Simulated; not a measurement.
# Mn3GaC (Pm-3m): the cell at rest

Aim: bring Mn3GaC (Pm-3m) to small forces and stress, as phonons need.

Program: an electronic-structure code. Level of theory: DFT PBEsol, scalar-relativistic, plane waves, PAW; PAW set soft_1. Results are calculated unless marked as measured.

Report form: the programs' logs are mostly left out.

In doubt: warnings of the run leave room for a lower electronic state (steps 2, 3, 4, 5), so energies may not be the lowest and differences between runs may mislead.

## Step 1: Starting point

The structure is cubic, space group Pm-3m (No. 221). The conventional cell has a = 3.896 Å, b = 3.896 Å, c = 3.896 Å, α = 90.00°, β = 90.00°, γ = 90.00°. Nearest to Mn lie 2 C at 1.95 Å and 8 Mn at 2.75 Å and 4 Ga at 2.75 Å. Nearest to Ga lie 12 Mn at 2.75 Å. Nearest to C lie 6 Mn at 1.95 Å. Farther neighbours are not listed.

## Step 2: A magnetic order at the starting cell, 5 atoms

Phonons depend on the magnetic state, so simple orders are compared first, at the starting cell. This run starts ferromagnetic.

input.yaml

```yaml
crystal:
  lattice:
    - [3.896, 0.0, 0.0]
    - [0.0, 3.896, 0.0]
    - [0.0, 0.0, 3.896]
  atoms:
    - { symbol: Mn, position: [0.0, 0.5, 0.5], spin: 4.0 }
    - { symbol: Mn, position: [0.5, 0.0, 0.5], spin: 4.0 }
    - { symbol: Mn, position: [0.5, 0.5, 0.0], spin: 4.0 }
    - { symbol: Ga, position: [0.0, 0.0, 0.0] }
    - { symbol: C, position: [0.5, 0.5, 0.5] }
kpoints:
  mp_grid: { grid: [8, 8, 8] }
hamiltonian:
  xc: pbesol
  pseudopotentials: { kind: paw, paw: { folder: soft_1 }, xc_functional: pbe }
scf:
  occupations: { method: gaussian, width: 0.05 }
  max_iter: 100
output:
  forces: true
  stress: true
  eigenvalues: true
  populations: true
magnetization:
  spin_polarized: true
```

Launch:

```
$ dft run input.yaml --threads 4 --pin off --max-ram 10240MiB --backend cpu --events-out ev --progress --plain --runs-dir out
```

Run time: 23 s. Hardware: 4 threads of Arm Neoverse V1, shared host; peak memory 0.75 GiB.

This step gave:

```
magnetization          : 4.695 μB
absolute magnetization : 5.306 μB
site moments           : 1.440, 1.440, 1.440, -0.09428, -0.1325 μB
pressure               : -18.86 GPa
volume per atom        : 11.83 Å³
gap on the k-mesh      : 0 eV
```

The cell carries a net spin moment of 4.70 μB and an absolute one of 5.31 μB.

## Step 3: A magnetic order at the starting cell, 10 atoms

Phonons depend on the magnetic state, so simple orders are compared first, at the starting cell. This run starts antiferromagnetic, q = (0.5, 0.5, 0.5).

System of this step: Mn3GaC (Pm-3m). It takes space group Pm-3m (No. 221, cubic). Conventional cell: a = 3.896 Å, b = 3.896 Å, c = 3.896 Å, α = 90.00°, β = 90.00°, γ = 90.00°. Nearest to Mn lie 2 C at 1.95 Å and 8 Mn at 2.75 Å and 4 Ga at 2.75 Å. Nearest to Ga lie 12 Mn at 2.75 Å. Nearest to C lie 6 Mn at 1.95 Å. Farther neighbours are not listed.

input.yaml, the sections that differ from step 2:

```yaml
crystal:
  lattice:
    - [3.896, 3.896, 0.0]
    - [3.896, 0.0, 3.896]
    - [3.896, 0.0, -3.896]
  atoms:
    - { symbol: Mn, position: [0.5, 0.0, 0.5], spin: 4.0 }
    - { symbol: Mn, position: [0.5, 0.5, 0.0], spin: -4.0 }
    - { symbol: Mn, position: [0.0, 0.5, 0.0], spin: 4.0 }
    - { symbol: Mn, position: [0.0, 0.0, 0.5], spin: -4.0 }
    - { symbol: Mn, position: [0.5, 0.0, 0.0], spin: 4.0 }
    - { symbol: Mn, position: [0.5, 0.5, 0.5], spin: -4.0 }
    - { symbol: Ga, position: [0.0, 0.0, 0.0] }
    - { symbol: Ga, position: [0.0, 0.5, 0.5] }
    - { symbol: C, position: [0.5, 0.25, 0.75] }
    - { symbol: C, position: [0.5, 0.75, 0.25] }
# kpoints, hamiltonian, scf, output, magnetization: as in step 2
```

Elapsed: 77 s, on 4 threads; peak memory 2.1 GiB; 5 min of CPU time.

Numbers from this step:

- absolute magnetization: 11.05 μB
- pressure: -17.06 GPa

The cell carries a net spin moment of 0.00 μB and an absolute one of 11.05 μB, so the moments cancel.

## Step 4: A magnetic order at the starting cell, 10 atoms (run 2)

Phonons depend on the magnetic state, so simple orders are compared first, at the starting cell. This run starts antiferromagnetic, q = (0, 0, 0.5).

input.yaml, the sections that differ from step 3:

```yaml
crystal:
  lattice:
    - [3.896, 0.0, 0.0]
    - [0.0, 3.896, 0.0]
    - [0.0, 0.0, 7.792]
  atoms:
    - { symbol: Mn, position: [0.0, 0.5, 0.25], spin: 4.0 }
    - { symbol: Mn, position: [0.0, 0.5, 0.75], spin: -4.0 }
    - { symbol: Mn, position: [0.5, 0.0, 0.25], spin: 4.0 }
    - { symbol: Mn, position: [0.5, 0.0, 0.75], spin: -4.0 }
    - { symbol: Mn, position: [0.5, 0.5, 0.0], spin: 4.0 }
    - { symbol: Mn, position: [0.5, 0.5, 0.5], spin: -4.0 }
    - { symbol: Ga, position: [0.0, 0.0, 0.0] }
    - { symbol: Ga, position: [0.0, 0.0, 0.5] }
    - { symbol: C, position: [0.5, 0.5, 0.25] }
    - { symbol: C, position: [0.5, 0.5, 0.75] }
kpoints:
  mp_grid: { grid: [8, 8, 4] }
# hamiltonian, scf, output, magnetization: as in step 3
```

Wall time 42 s (4 threads); peak memory 0.92 GiB.

The cell carries a net spin moment of 0.00 μB and an absolute one of 12.15 μB, so the moments cancel.

## Step 5: A magnetic order at the starting cell, 10 atoms (run 3)

Phonons depend on the magnetic state, so simple orders are compared first, at the starting cell. This run starts antiferromagnetic, q = (0.5, 0.5, 0).

input.yaml, the sections that differ from step 4:

```yaml
crystal:
  lattice:
    - [0.0, 0.0, -3.896]
    - [-3.896, -3.896, 0.0]
    - [-3.896, 3.896, 0.0]
  atoms:
    - { symbol: Mn, position: [0.5, 0.25, 0.75], spin: -4.0 }
    - { symbol: Mn, position: [0.5, 0.75, 0.25], spin: 4.0 }
    - { symbol: Mn, position: [0.5, 0.25, 0.25], spin: -4.0 }
    - { symbol: Mn, position: [0.5, 0.75, 0.75], spin: 4.0 }
    - { symbol: Mn, position: [0.0, 0.0, 0.5], spin: -4.0 }
    - { symbol: Mn, position: [0.0, 0.5, 0.0], spin: 4.0 }
    - { symbol: Ga, position: [0.0, 0.5, 0.5] }
    - { symbol: Ga, position: [0.0, 0.0, 0.0] }
    - { symbol: C, position: [0.5, 0.0, 0.5] }
    - { symbol: C, position: [0.5, 0.5, 0.0] }
kpoints:
  mp_grid: { grid: [8, 6, 6] }
# hamiltonian, scf, output, magnetization: as in step 4
```

It took 7.1 min on 4 threads; peak memory 6 GiB.

The cell carries a net spin moment of 0.00 μB and an absolute one of 12.62 μB, so the moments cancel.

## Step 6: The orders compared

An antiferromagnetic start is carried into the relaxation if it ends more than 3 meV per atom below the ferromagnetic start.

This step gave:

```yaml
start_carried_on: ferromagnetic
```

Orders, by row:

| starting order | atoms | energy from the first start (meV/atom) | largest moment (μB) | gap on mesh (eV) | net moment of the cell (μB) | order kept |
| --- | --- | --- | --- | --- | --- | --- |
| ferromagnetic | 5 | 0 | 1.44 | 0 | 4.7 | yes |
| antiferromagnetic, q = (0.5, 0.5, 0.5) | 10 | 2.9 | 1.53 | 0 | 0 | yes |
| antiferromagnetic, q = (0, 0, 0.5) | 10 | 5.8 | 1.79 | 0 | 0 | yes |
| antiferromagnetic, q = (0.5, 0.5, 0) | 10 | 3.2 | 2.07 | 0 | 0 | yes |

The start carried on is the ferromagnetic one.

## Step 7: Probe on a coarse mesh

First a cheap look: the gap decides the mesh and the occupations, the pressure tells how far the cell has to move.

System of this step: Mn3GaC (Pm-3m). It takes space group Pm-3m (No. 221, cubic). The conventional cell has a = 3.896 Å, b = 3.896 Å, c = 3.896 Å, α = 90.00°, β = 90.00°, γ = 90.00°. Nearest to Mn lie 2 C at 1.95 Å and 8 Mn at 2.75 Å and 4 Ga at 2.75 Å. Nearest to Ga lie 12 Mn at 2.75 Å. C has 6 Mn at 1.95 Å nearest. Farther neighbours are not listed.

input.yaml, the sections that differ from step 5:

```yaml
crystal:
  lattice:
    - [3.896, 0.0, 0.0]
    - [0.0, 3.896, 0.0]
    - [0.0, 0.0, 3.896]
  atoms:
    - { symbol: Mn, position: [0.0, 0.5, 0.5], spin: 4.0 }
    - { symbol: Mn, position: [0.5, 0.0, 0.5], spin: 4.0 }
    - { symbol: Mn, position: [0.5, 0.5, 0.0], spin: 4.0 }
    - { symbol: Ga, position: [0.0, 0.0, 0.0] }
    - { symbol: C, position: [0.5, 0.5, 0.5] }
kpoints:
  mp_grid: { grid: [6, 6, 6] }
scf:
  occupations: { method: gaussian, width: 0.1 }
  lower_state_search: "off"
# hamiltonian, output, magnetization: as in step 5
```

Elapsed: 3 s, on 4 threads; peak memory 0.4 GiB; 11 s of CPU time.

Numbers from this step:

| Quantity | Value |
| --- | --- |
| magnetization | 5.563 μB |
| absolute magnetization | 6.262 μB |
| site moments | 1.700, 1.700, 1.700, -0.1096, -0.1513 μB |
| pressure | -15.80 GPa |

The coarse mesh shows no gap and a pressure of -15.8 GPa.

## Step 8: Rough relaxation

The start is far from rest, so a relaxation with loose tolerances brings it close first.

input.yaml, the sections that differ from step 7:

```yaml
crystal:
  lattice:
    - [3.896, 0.0, 0.0]
    - [0.0, 3.896, 0.0]
    - [0.0, 0.0, 3.896]
  atoms:
    - { symbol: Mn, position: [0.0, 0.5, 0.5], spin: 1.87 }
    - { symbol: Mn, position: [0.5, 0.0, 0.5], spin: 1.87 }
    - { symbol: Mn, position: [0.5, 0.5, 0.0], spin: 1.87 }
    - { symbol: Ga, position: [0.0, 0.0, 0.0], spin: -0.12 }
    - { symbol: C, position: [0.5, 0.5, 0.5], spin: -0.17 }
scf:
  occupations: { method: gaussian, width: 0.1 }
relax:
  adjacent_minimum: "off"
  f_tol: 0.05
  max_steps: 80
  cell: { stress_tol: 0.5 }
# kpoints, hamiltonian, output, magnetization: as in step 7
```

The job ended after 13 s (4 threads; peak memory 0.43 GiB; 46 s of CPU time).

The steps of the relaxation:

| step | energy less that of the first step (eV) | largest force component (eV/Å) | pressure (GPa) | volume (Å³) |
| --- | --- | --- | --- | --- |
| 1 | 0.0000 | 0.0000 | -19.25 | 59.14 |
| 2 | -0.3648 | 0.0000 | -7.70 | 55.09 |
| 3 | -0.4136 | 0.0000 | 2.29 | 52.69 |
| 4 | -0.4160 | 0.0000 | -0.17 | 53.22 |
| 5* | -0.4076 | 0.0000 | -0.30 | 53.22 |

Relaxation steps marked * repeat the geometry before them on a plane-wave basis chosen anew for their cell, so energy and pressure can jump there.

The run keeps the 48 symmetry operations that it works with, so distortions that break them were not tested.

| conventional cell, symmetrised | before | after | change |
| --- | --- | --- | --- |
| a (Å) | 3.896 | 3.761 | -3.5 % |
| b (Å) | 3.896 | 3.761 | -3.5 % |
| c (Å) | 3.896 | 3.761 | -3.5 % |
| volume (Å³/atom) | 11.83 | 10.64 | -10.0 % |

Final coordinates:

```cif
data_structure
_symmetry_space_group_name_H-M 'P 1'
_symmetry_Int_Tables_number 1
_cell_length_a 3.7614
_cell_length_b 3.7614
_cell_length_c 3.7614
_cell_angle_alpha 90.000
_cell_angle_beta 90.000
_cell_angle_gamma 90.000
_cell_volume 53.22
loop_
_atom_site_label
_atom_site_type_symbol
_atom_site_fract_x
_atom_site_fract_y
_atom_site_fract_z
_atom_site_occupancy
Mn1 Mn 0.00000 0.50000 0.50000 1
Mn2 Mn 0.50000 0.00000 0.50000 1
Mn3 Mn 0.50000 0.50000 0.00000 1
Ga4 Ga 0.00000 0.00000 0.00000 1
C5 C 0.50000 0.50000 0.50000 1
```

This step gave:

```yaml
magnetization: 3.832 μB
absolute_magnetization: 4.230 μB
site_moments: 1.136, 1.136, 1.136, -0.05854, -0.09054 μB
pressure: -0.3027 GPa
volume_per_atom: 10.64 Å³
```

In this step the volume went from 11.83 to 10.64 Å³/atom.

## Step 9: Relaxation

The cell and atoms are relaxed, since residual forces and stress would shift the frequencies.

input.yaml, the sections that differ from step 8:

```yaml
crystal:
  lattice:
    - [3.7614341114, 0.0, 0.0]
    - [0.0, 3.7614341114, 0.0]
    - [0.0, 0.0, 3.7614341114]
  atoms:
    - { symbol: Mn, position: [0.0, 0.5, 0.5], spin: 1.25 }
    - { symbol: Mn, position: [0.5, 0.0, 0.5], spin: 1.25 }
    - { symbol: Mn, position: [0.5, 0.5, 0.0], spin: 1.25 }
    - { symbol: Ga, position: [0.0, 0.0, 0.0] }
    - { symbol: C, position: [0.5, 0.5, 0.5] }
kpoints:
  mp_grid: { grid: [10, 10, 10] }
output:
  forces: true
  stress: true
  eigenvalues: true
  populations: true
  write_density: true
  write_potential: true
  elf: true
  volumetric_format: npy
relax:
  adjacent_minimum: "off"
  f_tol: 0.005
  max_steps: 80
  cell: { stress_tol: 0.05 }
# hamiltonian, scf, magnetization: as in step 8
```

It took 23 s on 4 threads; peak memory 0.54 GiB.

Little changed from the start: no atom moved by 0.005 Å and no cell edge by 0.1 %.

Numbers from this step:

```
magnetization          : 3.866 μB
absolute magnetization : 4.267 μB
site moments           : 1.146, 1.146, 1.146, -0.05903, -0.09167 μB
pressure               : -0.001832 GPa
```

Spin density in the ac plane at fractional y = 0.500, with atoms of Mn and C within 0.2 Å of it.

Ten even steps from '_' (-0.1 e/Å³) to '@' (2.5 e/Å³), each cell a mean:
```
__________..++**==..________
____________..::..__________
____________________________
____________________________
::..______________________..
**--..__________________..==
@@++..__________________::**
##==..__________________..++
::..______________________..
____________________________
____________________________
____________......__________
__________..==++--..________
__________::##@@**::________
```
Columns run along a (3.8 Å), rows up along c (3.8 Å). Atoms in or near the plane, at fractional coordinates: Mn at (0.00, 0.50), Mn at (0.50, 0.00), C at (0.50, 0.50).

ELF in the ac plane at fractional y = 0.500, with atoms of Mn and C within 0.2 Å of it. It is the smooth field of the valence electrons, not physical close to the nuclei.

Ten even steps from '_' (0.05) to '@' (0.77), each cell a mean:
```
----::..::++%%@@##==::::----
::----::..--++**++::..::----
..::----::::::--::::::--::::
::::..--==++++++++++==::..::
++==::::**%%%%%%@@%%++::::==
%%##==::**%%++==##@@++::++##
@@%%++--##%%::__==%%++--**@@
@@##==--**%%==::++%%++::++%%
**++::::**@@%%%%%%%%++::--++
--::..::++****##****==::..::
....::--::::----::::----::..
::----::..::==++==::..----::
------..::++##%%##==::::----
----::..--**@@@@%%++::..::--
```
Columns run along a (3.8 Å), rows up along c (3.8 Å). Atoms in or near the plane, at fractional coordinates: Mn at (0.00, 0.50), Mn at (0.50, 0.00), C at (0.50, 0.50).

ELF of down spins in the ac plane at fractional y = 0.500, with atoms of Mn and C within 0.2 Å of it. It is the smooth field of the valence electrons, not physical close to the nuclei.

Ten even steps from '0' (0.05) to '9' (0.78), each cell a mean:
```
33312689852233
33321356521333
12332222222332
22134555554212
64226898985225
97426954795258
98527820485269
98427842595258
75226988985236
32135677664212
11233222223321
23321245421333
33312588742233
33213799962133
```
Columns run along a (3.8 Å), rows up along c (3.8 Å). Atoms in or near the plane, at fractional coordinates: Mn at (0.00, 0.50), Mn at (0.50, 0.00), C at (0.50, 0.50).

In this step the volume went from 10.64 to 10.64 Å³/atom.

## Step 10: Relaxing to small forces for the phonons

Phonons need a cell at rest on their own settings, so the relaxation is repeated with tight tolerances on forces and stress, using the mesh and the filling of the phonon run that follows.

input.yaml, the sections that differ from step 9:

```yaml
crystal:
  lattice:
    - [3.7606529186, 0.0, 0.0]
    - [0.0, 3.7606529186, 0.0]
    - [0.0, 0.0, 3.7606529186]
  atoms:
    - { symbol: Mn, position: [0.0, 0.5, 0.5], spin: 1.26 }
    - { symbol: Mn, position: [0.5, 0.0, 0.5], spin: 1.26 }
    - { symbol: Mn, position: [0.5, 0.5, 0.0], spin: 1.26 }
    - { symbol: Ga, position: [0.0, 0.0, 0.0] }
    - { symbol: C, position: [0.5, 0.5, 0.5] }
kpoints:
  mp_grid: { grid: [12, 12, 12] }
scf:
  occupations: { method: gaussian, width: 0.15 }
relax:
  adjacent_minimum: "off"
  f_tol: 0.001
  max_steps: 60
  cell: { stress_tol: 0.01 }
# hamiltonian, output, magnetization: as in step 9
```

Elapsed: 18 s, on 4 threads; peak memory 0.59 GiB.

Little changed from the start: no atom moved by 0.005 Å and no cell edge by 0.1 %.

Numbers from this step:

| Property | Result |
| --- | --- |
| magnetization | 3.856 μB |
| absolute magnetization | 4.257 μB |
| site moments | 1.143, 1.143, 1.143, -0.05944, -0.09108 μB |
| pressure | 0.009138 GPa |

Spin density in the ac plane at fractional y = 0.500, with atoms of Mn and C within 0.2 Å of it.

Ten even steps from '0' (-0.1 e/Å³) to '9' (2.4 e/Å³), each cell a mean:
```
00000146410000
00000012100000
00000000000000
00000000000000
31000000000002
84100000000015
95100000000026
42000000000013
10000000000001
00000000000000
00000011000000
00000134310000
00000279620000
```
Columns run along a (3.8 Å), rows up along c (3.8 Å). Atoms in or near the plane, at fractional coordinates: Mn at (0.00, 0.50), Mn at (0.50, 0.00), C at (0.50, 0.50).

Electrostatic potential energy in the ac plane at fractional y = 0.500, with atoms of Mn and C within 0.2 Å of it. With pseudopotentials it is smooth inside the atoms' cores, unlike the true potential.

Ten even steps from '0' (-64 eV) to '9' (19 eV), each cell a mean:
```
99997300147999
99998532468999
99999877789999
67899988899986
23589755689753
01378632368630
00378521368620
12588744578742
55799877899875
88999887899998
99998644579999
99997310247999
99986200037999
```
Columns run along a (3.8 Å; values clipped at the 3rd and 97th percentile), rows up along c (3.8 Å). Atoms in or near the plane, at fractional coordinates: Mn at (0.00, 0.50), Mn at (0.50, 0.00), C at (0.50, 0.50).

ELF in the ac plane at fractional y = 0.500, with atoms of Mn and C within 0.2 Å of it. It is the smooth field of the valence electrons, not physical close to the nuclei.

Ten even steps from '_' (0.09) to '@' (0.77), each cell a mean:
```
::::::..::++%%@@##==....::::
::::--::..::++++==::..::--::
....::--::::::::::::::::::..
::::..::==********++==....::
**++::::**@@%%##%%%%++..--++
@@%%==::**%%--..++%%++::++%%
@@%%++::**%%::__==%%++::++@@
##**--::**@@##++##@@++..==**
==--..::++##%%%%%%##==....--
......----::------::--::....
..::--::....--==--....::::::
::--::..::==##%%**--....::::
::::::..::**@@@@%%++::..::::
```
Columns run along a (3.8 Å), rows up along c (3.8 Å). Atoms in or near the plane, at fractional coordinates: Mn at (0.00, 0.50), Mn at (0.50, 0.00), C at (0.50, 0.50).

The forces vanish by symmetry and the pressure is 0.009 GPa, within the tolerances set. The cell now holds 10.64 Å³/atom.

## Step 11: Results

```json
{
  "space group after relaxation (within 0.01 Å)": "Pm-3m",
  "lattice constant a": "3.761 Å",
  "lattice constant b": "3.761 Å",
  "lattice constant c": "3.761 Å",
  "volume per atom": "10.6 Å³"
}
```

**Reading.** The forces vanish by symmetry and the pressure is 0.009 GPa, within the tolerances set. The cell now holds 10.64 Å³/atom. The relaxation keeps the symmetry of its start, so it says nothing on stability against lower symmetry. The magnetic state is the one that the run reached from its starting moments; a lower one was not ruled out. The PAW files were made for PBE and serve the other functionals too.

[Logs are printed without paths, hosts, clocks, repeated set-up lines and the standing remarks that a program may print on its own settings, such as how far it seeks lower states.]

[Hosts, paths, dates, database ids (printed as entryN), source tags and the programs' standing remarks are cut or masked in the printed files.]
